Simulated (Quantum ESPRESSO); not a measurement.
**Magnetic state of NaFeAs from several starts**

Aim: find out which collinear order of NaFeAs costs least.

Main program and level: Quantum ESPRESSO 7.5; PBE; plane waves with GBRV 1.5 PBE potentials, no spin-orbit coupling.

## Step 1: The structure

It takes space group P4/nmm (No. 129, tetragonal). Conventional cell: a = 3.877 Å, b = 3.877 Å, c = 7.322 Å, α = 90.00°, β = 90.00°, γ = 90.00°. Na has 5 As at 2.94 to 3.14 Å and 4 Fe at 3.26 Å nearest. Nearest to Fe lie 4 As at 2.49 Å and 4 Fe at 2.74 Å and 4 Na at 3.26 Å. Nearest to As lie 4 Fe at 2.49 Å and 5 Na at 2.94 to 3.14 Å. Farther neighbours are not listed.

Coordinates:

```cif
data_structure
_symmetry_space_group_name_H-M 'P4/nmm:1'
_symmetry_Int_Tables_number 129
_cell_length_a 3.8768
_cell_length_b 3.8768
_cell_length_c 7.3222
_cell_angle_alpha 90.000
_cell_angle_beta 90.000
_cell_angle_gamma 90.000
_cell_volume 110.05
loop_
_atom_site_label
_atom_site_type_symbol
_atom_site_symmetry_multiplicity
_atom_site_Wyckoff_symbol
_atom_site_fract_x
_atom_site_fract_y
_atom_site_fract_z
_atom_site_occupancy
Na1 Na 2 c 0.00000 0.50000 0.35718 1
Fe1 Fe 2 a 0.00000 0.00000 0.00000 1
As1 As 2 c 0.50000 0.00000 0.21372 1
```

The cell comes from Materials Project 2023-11-01, a database of computed structures, and need not be the stable phase.

## Step 2: Run 1, typed as ferro ++

The signs are those of the starting moments on the seeded atoms, the atoms that are given a moment.

Contents of pw.in:

```
&CONTROL
  calculation = 'scf'
  prefix = 'pwscf'
  outdir = './tmp'
  pseudo_dir = './pseudo'
  disk_io = 'nowf'
  tprnfor = .true.
  tstress = .true.
/
&SYSTEM
  ibrav = 0
  celldm(1) = 8
  nat = 6
  ntyp = 3
  ecutwfc = 40
  ecutrho = 280
  nbnd = 43
  occupations = 'smearing'
  smearing = 'fd'
  degauss = 0.00734986
  nspin = 2
  starting_magnetization(1) = 0
  starting_magnetization(2) = 0.175
  starting_magnetization(3) = 0
/
&ELECTRONS
  conv_thr = 1.2d-08
  electron_maxstep = 150
  mixing_beta = 0.3
/
ATOMIC_SPECIES
Na     22.9898 na_pbe_v1.5.uspp.F.UPF
Fe     55.8450 fe_pbe_v1.5.uspp.F.UPF
As     74.9216 as_pbe_v1.uspp.F.UPF
CELL_PARAMETERS alat
   0.9157536549487    0.0000000000000    0.0000000000000
   0.0000000000000    0.9157536549487    0.0000000000000
   0.0000000000000    0.0000000000000    1.7296111017104
ATOMIC_POSITIONS crystal
Na      0.0000000000    0.5000000000    0.3571843000
Na      0.5000000000    0.0000000000    0.6428157000
Fe      0.0000000000    0.0000000000    0.0000000000
Fe      0.5000000000    0.5000000000    0.0000000000
As      0.5000000000    0.0000000000    0.2137191700
As      0.0000000000    0.5000000000    0.7862808300
K_POINTS automatic
10 10 6 0 0 0
```

Started as:

```
> OMP_NUM_THREADS=1 mpirun -n 4 pw.x -nk 4 -in pw.in > pw.out
```

The program printed:

```text
Program PWSCF v.7.5 starts

     Message from routine setup:
     using ibrav=0 with symmetry is DISCOURAGED, use correct ibrav instead

     K-points division:     npool     =       4
     Subspace diagonalization in iterative solution of the eigenvalue problem:

     G-vector sticks info
     --------------------
     sticks:   dense  smooth     PW     G-vecs:    dense   smooth      PW
     Sum        1201     673    213                58881    25375    4251

     Using Slab Decomposition

     bravais-lattice index     =            0
     lattice parameter (alat)  =       8.0000  a.u.
     unit-cell volume          =     742.6356 (a.u.)^3
     number of atoms/cell      =            6
     number of atomic types    =            3
     number of electrons       =        60.00
     number of Kohn-Sham states=           43
     kinetic-energy cutoff     =      40.0000  Ry
     charge density cutoff     =     280.0000  Ry
     scf convergence threshold =      1.2E-08
     mixing beta               =       0.3000
     number of iterations used =            8  plain     mixing
     Exchange-correlation= SLA  PW   PBE  PBE
                           (   1   4   3   4   0   0   0)

     celldm(1)=   8.000000  celldm(2)=   0.000000  celldm(3)=   0.000000
     celldm(4)=   0.000000  celldm(5)=   0.000000  celldm(6)=   0.000000

     crystal axes: (cart. coord. in units of alat)
               a(1) = (   0.915754   0.000000   0.000000 )
               a(2) = (   0.000000   0.915754   0.000000 )
               a(3) = (   0.000000   0.000000   1.729611 )

     reciprocal axes: (cart. coord. in units 2 pi/alat)
               b(1) = (  1.091997  0.000000  0.000000 )
               b(2) = (  0.000000  1.091997  0.000000 )
               b(3) = (  0.000000  0.000000  0.578165 )

     PseudoPot. # 1 for Na read from file:
     na_pbe_v1.5.uspp.F.UPF
     Pseudo is Ultrasoft, Zval =  9.0
     Generated by new atomic code, or converted to UPF format
     Using radial grid of  819 points,  5 beta functions with:
                l(1) =   0
                l(2) =   0
                l(3) =   1
                l(4) =   1
                l(5) =   2
     Q(r) pseudized with  8 coefficients,  rinner =    1.250   1.250   1.250
                                                       1.250   1.250

     PseudoPot. # 2 for Fe read from file:
     fe_pbe_v1.5.uspp.F.UPF
     Pseudo is Ultrasoft + core correction, Zval = 16.0
     Generated by new atomic code, or converted to UPF format
     Using radial grid of  861 points,  6 beta functions with:
                l(1) =   0
                l(2) =   0
                l(3) =   1
                l(4) =   1
                l(5) =   2
                l(6) =   2
     Q(r) pseudized with  8 coefficients,  rinner =    1.000   1.000   1.000
                                                       1.000   1.000

     PseudoPot. # 3 for As read from file:
     as_pbe_v1.uspp.F.UPF
     Pseudo is Ultrasoft + core correction, Zval =  5.0
     Generated by new atomic code, or converted to UPF format
     Using radial grid of  875 points,  6 beta functions with:
                l(1) =   0
                l(2) =   0
                l(3) =   1
                l(4) =   1
                l(5) =   2
                l(6) =   2
     Q(r) pseudized with  8 coefficients,  rinner =    1.300   1.300   1.300
                                                       1.300   1.300

     atomic species   valence    mass     pseudopotential
     Na                9.00    22.98980     Na( 1.00)
     Fe               16.00    55.84500     Fe( 1.00)
     As                5.00    74.92160     As( 1.00)

     Starting magnetic structure
     atomic species   magnetization
     Na              0.000
     Fe              0.175
     As              0.000

     16 Sym. Ops., with inversion, found ( 8 have fractional translation)

   Cartesian axes

     site n.     atom                  positions (alat units)
         1        Na     tau(   1) = (   0.0000000   0.4578768   0.6177899  )
         2        Na     tau(   2) = (   0.4578768   0.0000000   1.1118212  )
         3        Fe     tau(   3) = (   0.0000000   0.0000000   0.0000000  )
         4        Fe     tau(   4) = (   0.4578768   0.4578768   0.0000000  )
         5        As     tau(   5) = (   0.4578768   0.0000000   0.3696510  )
         6        As     tau(   6) = (   0.0000000   0.4578768   1.3599601  )

     number of k points=    84  Fermi-Dirac smearing, width (Ry)=  0.0073
                       cart. coord. in units 2pi/alat
        k(    1) = (   0.0000000   0.0000000   0.0000000), wk =   0.0016667
        k(    2) = (   0.0000000   0.0000000   0.0963608), wk =   0.0033333
        k(    3) = (   0.0000000   0.0000000   0.1927216), wk =   0.0033333
        k(    4) = (   0.0000000   0.0000000  -0.2890823), wk =   0.0016667
        k(    5) = (   0.0000000   0.1091997   0.0000000), wk =   0.0066667
        [... 79 further k-points ...]

     Dense  grid:    58881 G-vectors     FFT dimensions: (  40,  40,  75)

     Smooth grid:    25375 G-vectors     FFT dimensions: (  30,  30,  60)

     Check: negative core charge=   -0.000017
     Generating pointlists ...
     new r_m :   0.2860 (alat units)  2.2884 (a.u.) for type    1
     new r_m :   0.2427 (alat units)  1.9419 (a.u.) for type    2
     new r_m :   0.2427 (alat units)  1.9419 (a.u.) for type    3

     Initial potential from superposition of free atoms

     starting charge      57.9869, renormalised to      60.0000
     Starting wfcs are   44 randomized atomic wfcs

     Self-consistent Calculation

     iteration #  1     ecut=    40.00 Ry     beta= 0.30
     Davidson diagonalization with overlap
     ethr =  1.00E-02,  avg # of iterations =  4.9

     total energy              =    -769.92638473 Ry
     estimated scf accuracy    <       6.91158010 Ry

     total magnetization       =     1.99 Bohr mag/cell
     absolute magnetization    =     2.86 Bohr mag/cell

     iteration #  2     ecut=    40.00 Ry     beta= 0.30
     Davidson diagonalization with overlap
     ethr =  1.00E-02,  avg # of iterations =  2.7

     total energy              =    -769.13323441 Ry
     estimated scf accuracy    <      33.37978965 Ry

     total magnetization       =     1.64 Bohr mag/cell
     absolute magnetization    =     2.16 Bohr mag/cell

     iteration #  3     ecut=    40.00 Ry     beta= 0.30
     Davidson diagonalization with overlap
     ethr =  1.00E-02,  avg # of iterations =  2.0

     total energy              =    -771.95496318 Ry
     estimated scf accuracy    <       0.47941658 Ry

     total magnetization       =     3.56 Bohr mag/cell
     absolute magnetization    =     4.02 Bohr mag/cell

     [... further iterations left out ...]

     iteration # 13     ecut=    40.00 Ry     beta= 0.30
     Davidson diagonalization with overlap
     ethr =  2.35E-08,  avg # of iterations =  3.1

     total energy              =    -772.03797661 Ry
     estimated scf accuracy    <       0.00000266 Ry

     total magnetization       =     4.88 Bohr mag/cell
     absolute magnetization    =     5.33 Bohr mag/cell

     iteration # 14     ecut=    40.00 Ry     beta= 0.30
     Davidson diagonalization with overlap
     ethr =  4.44E-09,  avg # of iterations =  4.1

     total energy              =    -772.03797825 Ry
     estimated scf accuracy    <       0.00000014 Ry

     total magnetization       =     4.88 Bohr mag/cell
     absolute magnetization    =     5.33 Bohr mag/cell

     iteration # 15     ecut=    40.00 Ry     beta= 0.30
     Davidson diagonalization with overlap
     ethr =  2.39E-10,  avg # of iterations =  2.8

     total energy              =    -772.03797842 Ry
     estimated scf accuracy    <       0.00000005 Ry

     total magnetization       =     4.88 Bohr mag/cell
     absolute magnetization    =     5.33 Bohr mag/cell

     iteration # 16     ecut=    40.00 Ry     beta= 0.30
     Davidson diagonalization with overlap
     ethr =  8.39E-11,  avg # of iterations =  2.0

     Magnetic moment per site  (integrated on atomic sphere of radius R)
     atom   1 (R=0.286)  charge=  8.2774  magn=  0.0091
     atom   2 (R=0.286)  charge=  8.2774  magn=  0.0091
     atom   3 (R=0.243)  charge= 14.3471  magn=  2.4225
     atom   4 (R=0.243)  charge= 14.3471  magn=  2.4225
     atom   5 (R=0.243)  charge=  2.8168  magn= -0.0521
     atom   6 (R=0.243)  charge=  2.8168  magn= -0.0521

     End of self-consistent calculation

     Number of k-points >= 100: set verbosity='high' to print the bands.

     the Fermi energy is     8.0643 ev

!    total energy              =    -772.03797854 Ry
     estimated scf accuracy    <       0.00000001 Ry
     smearing contrib. (-TS)   =      -0.01000474 Ry
     internal energy E=F+TS    =    -772.02797379 Ry

     The total energy is F=E-TS. E is the sum of the following terms:
     one-electron contribution =    -619.80613369 Ry
     hartree contribution      =     328.29184663 Ry
     xc contribution           =    -150.42079899 Ry
     ewald contribution        =    -330.09288774 Ry

     total magnetization       =     4.88 Bohr mag/cell
     absolute magnetization    =     5.33 Bohr mag/cell

     convergence has been achieved in  16 iterations

     Forces acting on atoms (cartesian axes, Ry/au):

     atom    1 type  1   force =     0.00000000    0.00000000   -0.00031765
     atom    2 type  1   force =     0.00000000    0.00000000    0.00031765
     atom    3 type  2   force =     0.00000000    0.00000000    0.00000000
     atom    4 type  2   force =     0.00000000    0.00000000    0.00000000
     atom    5 type  3   force =     0.00000000    0.00000000   -0.01267127
     atom    6 type  3   force =     0.00000000    0.00000000    0.01267127

     Total force =     0.017926     Total SCF correction =     0.000141

     Computing stress (Cartesian axis) and pressure

          total   stress  (Ry/bohr**3)                   (kbar)     P=       -9.50
  -0.00007735   0.00000000   0.00000000          -11.38        0.00        0.00
   0.00000000  -0.00007735   0.00000000            0.00      -11.38        0.00
   0.00000000   0.00000000  -0.00003894            0.00        0.00       -5.73

=------------------------------------------------------------------------------=
   JOB DONE.
=------------------------------------------------------------------------------=
```

The job ended after 2.6 min (4 MPI ranks of Arm Neoverse V2, shared host; peak memory 0.93 GiB; 11 min of CPU time).

Spin moment in the atom's sphere by atom:

| atom | spin moment in the atom's sphere (μB) |
| --- | --- |
| Na1 | 0.01 |
| Na2 | 0.01 |
| Fe3 | 2.42 |
| Fe4 | 2.42 |
| As5 | -0.05 |
| As6 | -0.05 |

Read from the output:

| Property | Result |
| --- | --- |
| smearing term TS | 0.1361 eV |
| pressure | -0.9495 GPa |
| magnetization | 4.884 μB |
| absolute magnetization | 5.331 μB |
| final state | ferromagnetic |

(Continued in part 2 of 3.)

[Logs and program files are shortened in this print: banners, set-up blocks, solver, clock and traceback lines can be left out without a mark of their own.]

[Logs are printed without paths, hosts, clocks, repeated set-up lines and the standing remarks that a program may print on its own settings, such as how far it seeks lower states.]

[Hosts, paths, dates, database ids (printed as entryN), source tags and the programs' standing remarks are cut or masked in the printed files.]

[Where a cell is said to come from a database of computed structures, the database is the Materials Project.]
